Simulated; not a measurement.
Computed results, one entry a study.

```
How Cr2O3 (Eskolaite) absorbs and reflects light
1.0
     2.47850    1.43096    4.53077
    -2.47850    1.43096    4.53077
     0.00000   -2.86193    4.53077
Cr O
4 6
Direct
  0.34748 0.34748 0.34748
  0.15252 0.15252 0.15252
  0.65252 0.65252 0.65252
  0.84748 0.84748 0.84748
  0.55580 0.25000 0.94420
  0.25000 0.94420 0.55580
  0.94420 0.55580 0.25000
  0.44420 0.75000 0.05580
  0.75000 0.05580 0.44420
  0.05580 0.44420 0.75000
# method: DFT, PBE, plane-wave PAW, default files, scalar-relativistic, independent-particle optical response without local fields
# program: unnamed code
# settings: response mesh 6×6×6, line width 0.15 eV, cutoff 420 eV, Fermi-Dirac occupations, smearing width 0.05 eV, collinear spin, starting moments 3 3 3 3 0 0 0 0 0 0 μB
# cost: 1 run, 4.3 min in all on 4 threads of Intel Xeon at 2.50GHz (Skylake/Cascade Lake), shared host (the runs of this entry)
# notes: In doubt: warnings of the run leave room for a lower electronic state, so energies may not be the lowest and differences between runs may mislead. The run is spin-polarised, with a total moment of 12.00 μB a cell (absolute 12.15). The program’s warnings: optics gap not shown off mesh and other magnetic order. Excitons and phonon-assisted transitions are missing, and so are local fields; PBE gaps are as a rule too small, which pulls the onset down and ε∞ up. Distinct maxima of Im ε, read by a parabola through the highest points, lie at 2.34 eV (7.4), 5.64 eV (8.7) and 7.30 eV (6.8) for E ∥ x or y. [rest of the remark cut]
# electronic dielectric constant ε∞, mean over x, y and z (by symmetry where fewer were run) (independent particles): 9.17
# absorption onset, first axis (α over 10⁴ cm⁻¹, or the direct gap if that lies higher): 1.29 eV
# main peak of Im epsilon, first axis: 5.64 eV
# centre of weight of the strongest loss peak in the window, first axis: 10.8 eV
# photocurrent from vertical transitions in a film 500 nm thick on a perfect mirror (two passes), AM1.5G, no front reflection, all carriers collected: 36.8 mA/cm²
```

[Logs are printed without paths, hosts, clocks, repeated set-up lines and the standing remarks that a program may print on its own settings, such as how far it seeks lower states.]

[Hosts, paths, dates, database ids (printed as entryN), source tags and the programs' standing remarks are cut or masked in the printed files.]
